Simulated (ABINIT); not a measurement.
## A GW chain in ABINIT: Rb3Sb (Fm-3m)

How does a plane-wave GW calculation on Rb3Sb (Fm-3m) run from the first input to the gap?

Method: LDA and many-body steps on it, plane waves, in ABINIT 10.8.3.

Most raw output is cut from this account.

## 1. Set-up

Symmetry: Fm-3m, No. 225, cubic system. The conventional cell has a = 8.863 Å, b = 8.863 Å, c = 8.863 Å, α = 90.00°, β = 90.00°, γ = 90.00°. Rb has 8 Rb at 3.84 Å nearest. Nearest to Rb lie 4 Rb at 3.84 Å and 4 Sb at 3.84 Å. Nearest to Sb lie 8 Rb at 3.84 Å. Farther neighbours are not listed.

The cell and positions are those that the Materials Project relaxed with its own functionals (PBE, PBE+U or r2SCAN), kept fixed. Spin-orbit coupling is left out unless a step names it.

## 2. Ground state

This step: ABINIT 10.8.3; DFT, LDA, plane waves, norm-conserving pseudopotentials.

The ground-state density comes first.

run.abi

```
acell 3*1.0 Angstrom
rprim 
  0.000000000000 4.431586290100 4.431586290100
  4.431586290100 0.000000000000 4.431586290100
  4.431586290100 4.431586290100 0.000000000000
ntypat 2
znucl 37 51
natom 4
typat 1 1 1 2
xred 
  0.000000000000 0.000000000000 0.000000000000
  0.750000000000 0.750000000000 0.750000000000
  0.250000000000 0.250000000000 0.250000000000
  0.500000000000 0.500000000000 0.500000000000
pp_dirpath "pseudos"
pseudos "Rb.upf, Sb.upf"
ecut 40
ngkpt 4 4 4
nshiftk 1
shiftk 0 0 0
kptopt 1
chksymbreak 0
nband 31
occopt 1
tolvrs 1e-10
nstep 60
prtwf 0
optforces 0
optstress 0
indata_prefix "in"
outdata_prefix "out"
tmpdata_prefix "tmp"
```

On the command line:

```sh
> OMP_NUM_THREADS=1 mpirun -n 8 abinit run.abi > log
```

Run time: 25 s. Hardware: 8 MPI ranks of Arm Neoverse V2, shared host; peak memory 1.2 GiB.

This step gave:

```yaml
total_energy: -9093.6860 eV
gap: 0.2743 eV
k_of_the_valence_top: 0.5, 0.5, 0
k_of_the_conduction_bottom: 0, 0, 0
least_direct_gap: 0.4400 eV
```

The gap is indirect, with the least direct gap 0.17 eV higher.

## 3. Bands along the symmetry lines

Levels along a band path, at the cheap level, show where the edges lie and whether the meshes to come will hold them.

run.abi

```
acell 3*1.0 Angstrom
rprim 
  0.000000000000 4.431586290100 4.431586290100
  4.431586290100 0.000000000000 4.431586290100
  4.431586290100 4.431586290100 0.000000000000
ntypat 2
znucl 37 51
natom 4
typat 1 1 1 2
xred 
  0.000000000000 0.000000000000 0.000000000000
  0.750000000000 0.750000000000 0.750000000000
  0.250000000000 0.250000000000 0.250000000000
  0.500000000000 0.500000000000 0.500000000000
pp_dirpath "pseudos"
pseudos "Rb.upf, Sb.upf"
ecut 40
iscf -2
irdden 1
kptopt 0
nkpt 50
kpt 
  0.00000000 0.00000000 0.00000000
  0.06250000 0.00000000 0.06250000
  0.12500000 0.00000000 0.12500000
  0.18750000 0.00000000 0.18750000
  0.25000000 0.00000000 0.25000000
  0.31250000 0.00000000 0.31250000
  0.37500000 0.00000000 0.37500000
  0.43750000 0.00000000 0.43750000
  0.50000000 0.00000000 0.50000000
  0.51562500 0.03125000 0.51562500
  0.53125000 0.06250000 0.53125000
  0.54687500 0.09375000 0.54687500
  0.56250000 0.12500000 0.56250000
  0.57812500 0.15625000 0.57812500
  0.59375000 0.18750000 0.59375000
  0.60937500 0.21875000 0.60937500
  0.62500000 0.25000000 0.62500000
  0.37500000 0.37500000 0.75000000
  0.32812500 0.32812500 0.65625000
  0.28125000 0.28125000 0.56250000
  0.23437500 0.23437500 0.46875000
  0.18750000 0.18750000 0.37500000
  0.14062500 0.14062500 0.28125000
  0.09375000 0.09375000 0.18750000
  0.04687500 0.04687500 0.09375000
  0.00000000 0.00000000 0.00000000
  0.06250000 0.06250000 0.06250000
  0.12500000 0.12500000 0.12500000
  0.18750000 0.18750000 0.18750000
  0.25000000 0.25000000 0.25000000
  0.31250000 0.31250000 0.31250000
  0.37500000 0.37500000 0.37500000
  0.43750000 0.43750000 0.43750000
  0.50000000 0.50000000 0.50000000
  0.50000000 0.46875000 0.53125000
  0.50000000 0.43750000 0.56250000
  0.50000000 0.40625000 0.59375000
  0.50000000 0.37500000 0.62500000
  0.50000000 0.34375000 0.65625000
  0.50000000 0.31250000 0.68750000
  0.50000000 0.28125000 0.71875000
  0.50000000 0.25000000 0.75000000
  0.50000000 0.21875000 0.71875000
  0.50000000 0.18750000 0.68750000
  0.50000000 0.15625000 0.65625000
  0.50000000 0.12500000 0.62500000
  0.50000000 0.09375000 0.59375000
  0.50000000 0.06250000 0.56250000
  0.50000000 0.03125000 0.53125000
  0.50000000 0.00000000 0.50000000
istwfk *1
nband 32
nbdbuf 2
tolwfr 1e-08
nstep 40
prtwf 0
prtvol 0
indata_prefix "in"
outdata_prefix "out"
tmpdata_prefix "tmp"
```

The job ended after 79 s (8 MPI ranks; peak memory 1.1 GiB).

Numbers from this step:

```
gap                        : 0.2743 eV
k of the valence top       : 0.5, 0, 0.5
k of the conduction bottom : 0, 0, 0
least direct gap           : 0.4400 eV
```

The gap is 0.274 eV, as in the run before at this level.

The electronic bands at the labelled points (eV, zero at the top of the highest filled band):

```tsv
point	band 22	band 23	band 24	band 25	band 26	band 27	band 28	band 29
Γ	-7.32	-0.17	-0.17	-0.17	0.27	2.17	2.17	3.52
halfway	-7.20	-1.05	-0.08	-0.08	1.68	2.40	2.60	2.78
X	-7.12	-1.01	0.00	0.00	1.34	1.60	3.69	3.72
halfway	-7.12	-0.96	-0.16	-0.03	1.41	1.80	3.60	3.73
U	-7.12	-0.81	-0.48	-0.10	1.61	2.24	3.48	3.81
jump to K	-7.12	-0.81	-0.48	-0.10	1.61	2.24	3.48	3.81
halfway	-7.19	-0.97	-0.25	-0.19	1.91	2.67	2.83	2.96
Γ	-7.32	-0.17	-0.17	-0.17	0.27	2.17	2.17	3.52
halfway	-7.22	-0.92	-0.21	-0.21	1.65	2.65	2.65	3.05
L	-7.14	-1.13	-0.23	-0.23	2.31	2.85	3.34	3.34
halfway	-7.13	-0.92	-0.44	-0.18	2.05	2.59	3.15	3.39
W	-7.11	-0.62	-0.62	-0.19	1.58	2.77	2.77	3.67
halfway	-7.11	-0.91	-0.23	-0.10	1.47	1.98	3.48	3.73
X	-7.12	-1.01	0.00	0.00	1.34	1.60	3.69	3.72
```

## 4. Empty states on the mesh, 2×2×2 mesh, 154 bands

The sums over transitions need many empty states on a uniform mesh; this step solves for them.

run.abi

```
acell 3*1.0 Angstrom
rprim 
  0.000000000000 4.431586290100 4.431586290100
  4.431586290100 0.000000000000 4.431586290100
  4.431586290100 4.431586290100 0.000000000000
ntypat 2
znucl 37 51
natom 4
typat 1 1 1 2
xred 
  0.000000000000 0.000000000000 0.000000000000
  0.750000000000 0.750000000000 0.750000000000
  0.250000000000 0.250000000000 0.250000000000
  0.500000000000 0.500000000000 0.500000000000
pp_dirpath "pseudos"
pseudos "Rb.upf, Sb.upf"
ecut 40
ngkpt 2 2 2
nshiftk 1
shiftk 0 0 0
kptopt 1
chksymbreak 0
iscf -2
irdden 1
istwfk *1
nband 154
nbdbuf 14
tolwfr 1e-09
nstep 60
prtvol 0
indata_prefix "in"
outdata_prefix "out"
tmpdata_prefix "tmp"
```

It took 73 s on 8 MPI ranks; peak memory 0.8 GiB; 9.8 min of CPU time.

This step gave:

```yaml
gap: 0.2743 eV
k_of_the_valence_top: 0.5, 0.5, 0
k_of_the_conduction_bottom: 0, 0, 0
least_direct_gap: 0.4400 eV
k_points_computed: 3
lowest_point_of_the_top_converged_band_above_the_valence_top: 37.46 eV
```

On this mesh the gap is 0.274 eV.

## 5. Screening, 2×2×2 mesh, 140 bands, screening to 106.1 eV

The RPA dielectric matrix is built and inverted for each q.

This step: RPA screening on LDA, plane waves, norm-conserving pseudopotentials.

run.abi, as its differences from that of step 4:

```diff
@@ -22,10 +22,11 @@
 chksymbreak 0
-iscf -2
-irdden 1
 istwfk *1
-nband 154
-nbdbuf 14
-tolwfr 1e-09
-nstep 60
-prtvol 0
+occopt 1
+irdwfk 1
+optdriver 3
+nband 140
+ecuteps 3.9
+inclvkb 2
+awtr 1
+symchi 1
 indata_prefix "in"
```

It took 16 s on 8 MPI ranks; peak memory 2.9 GiB; 2.1 min of CPU time.

Numbers from this step:

```yaml
eps_infinity_with_local_fields_on_this_mesh_along_the_program_s_q_direction: 114.3
the_same_without_local_fields: 135.9
plasma_frequency: 19.90 eV
plane_waves_in_the_screening_matrix: 411
```

Local fields lower ε∞ by 16 %. The value itself is an artefact of the mesh, where one narrow direct gap carries too much weight.

## 6. Self-energy, 2×2×2 mesh, 140 bands, screening to 106.1 eV

The self-energy is evaluated for the states that the input lists, and the levels follow from it, in one-shot runs by the linearised quasiparticle equation.

This step: G0W0 on LDA, plane waves, norm-conserving pseudopotentials.

run.abi, as its differences from that of step 5:

```diff
@@ -25,8 +25,17 @@
 irdwfk 1
-optdriver 3
+optdriver 4
 nband 140
+gwcalctyp 0
+ecutsigx 40
+symsigma 1
+nkptgw 2
+kptgw 
+  0.5000000000 0.5000000000 0.0000000000
+  0.0000000000 0.0000000000 0.0000000000
+bdgw 
+  24 27
+  23 28
 ecuteps 3.9
-inclvkb 2
-awtr 1
-symchi 1
+irdscr 1
+ppmodel 1
 indata_prefix "in"
```

The job ended after 8.4 s (8 MPI ranks; peak memory 2.8 GiB; 67 s of CPU time).

Numbers from this step:

```yaml
g0w0_gap_on_the_points_computed: 0.8960 eV
starting_gap_on_the_mesh: 0.2743 eV
k_of_the_valence_top: 0.5, 0.5, 0
k_of_the_conduction_bottom: 0, 0, 0
z_at_the_valence_top: 0.767
z_at_the_conduction_bottom: 0.794
least_direct_g0w0_gap_on_the_computed_points: 1.047 eV
```

The gap on the mesh goes from 0.27 eV to 0.90 eV, a correction of +0.62 eV.

Limits: finite bands, cutoff and mesh; model gap, bands may invert with spin-orbit coupling; no spin-orbit coupling; coarse k mesh. v1 is the top filled band, c1 the lowest empty one. The levels before and after the correction (eV, zero at the valence-band top of each column):

```tsv
	conduction bottom	valence top
Kohn-Sham	0.27	0.00
G0W0	0.90	0.00
```

```tsv
	level	energy (eV)
Kohn-Sham	(0.5 0.5 0) v2-v1	0.000
Kohn-Sham	(0.5 0.5 0) c1	1.338
Kohn-Sham	(0.5 0.5 0) c2	1.598
Kohn-Sham	Γ v3-v1	-0.166
Kohn-Sham	Γ c1	0.274
Kohn-Sham	Γ c2-c3	2.170
G0W0	(0.5 0.5 0) v2-v1	0.000
G0W0	(0.5 0.5 0) c1	1.857
G0W0	(0.5 0.5 0) c2	2.170
G0W0	Γ v3-v1	-0.151
G0W0	Γ c1	0.896
G0W0	Γ c2-c3	2.783
```

## 7. Where the time went

Times are wall times on 8 MPI ranks of Arm Neoverse V2, shared host, good to a factor of about two.

```tsv
step	time	share	memory (GiB)
ground state	25 s	12 %	1.2
bands along the symmetry lines	79 s	39 %	1.1
empty states on the mesh	73 s	36 %	0.8
screening	16 s	8 %	2.9
self-energy	8.4 s	4 %	2.8
```

## 8. Summary of results

```
LDA gap              : 0.27 eV, indirect
G0W0 gap on the mesh : 0.90 eV
GW settings          : 2×2×2 mesh, 140 bands, screening to 106.1 eV, Godby-Needs plasmon pole
known limits         : not at the basis limit; screening runs away on this mesh; no spin-orbit coupling; coarse k mesh
```

G0W0 moves the gap on the mesh from 0.27 eV to 0.90 eV (+0.62 eV), with Z of 0.77 and 0.79 at the edges. Local fields lower the RPA ε∞ on this mesh from 135.89 to 114.33; a Γ-centred mesh this coarse tends to raise both, most where the direct gap is narrow, while a short band sum lowers them. Only 2 of the mesh's irreducible points were corrected, so a valley elsewhere could overtake. Bands and cutoff are finite, so the gap is not at the basis limit. The miss can reach some tenths of an eV and take either sign; the mesh is an error of its own. In the G0W0 run levels were corrected at 2 k points alone, so a gap called «on the mesh» is the least over those, and an edge elsewhere would be missed. The 2×2×2 mesh is coarse for this cell, which bears on the long-range parts of exchange and screening. On this mesh the RPA ε∞ passes 90, more than nearly any semiconductor shows; a coarse mesh does this where one point with a narrow direct gap carries much weight. The screening is then too strong, and the G0W0 gap should not be taken as the material's. The many-body steps are scalar-relativistic: spin-orbit coupling is not in them.

[Paths, hosts, dates, memory and timing lines, banners, echoed tables and standing remarks are left out of the program output.]

[Logs are printed without paths, hosts, clocks, repeated set-up lines and the standing remarks that a program may print on its own settings, such as how far it seeks lower states.]

[Runs of the session that timed out or met a known fault of the program may be left out.]

[Hosts, paths, dates, database ids (printed as entryN), source tags and the programs' standing remarks are cut or masked in the printed files.]

[G0W0 gaps are taken among the corrected bands and points alone; a level outside them can change the order at an edge.]

[Where the unnamed code stands beside ABINIT at settings called matched, ABINIT's density can come from a denser mesh and the files from another edition; pairs whose starting gaps differed by over 0.03 eV were left out, so agreement reads better than it is.]
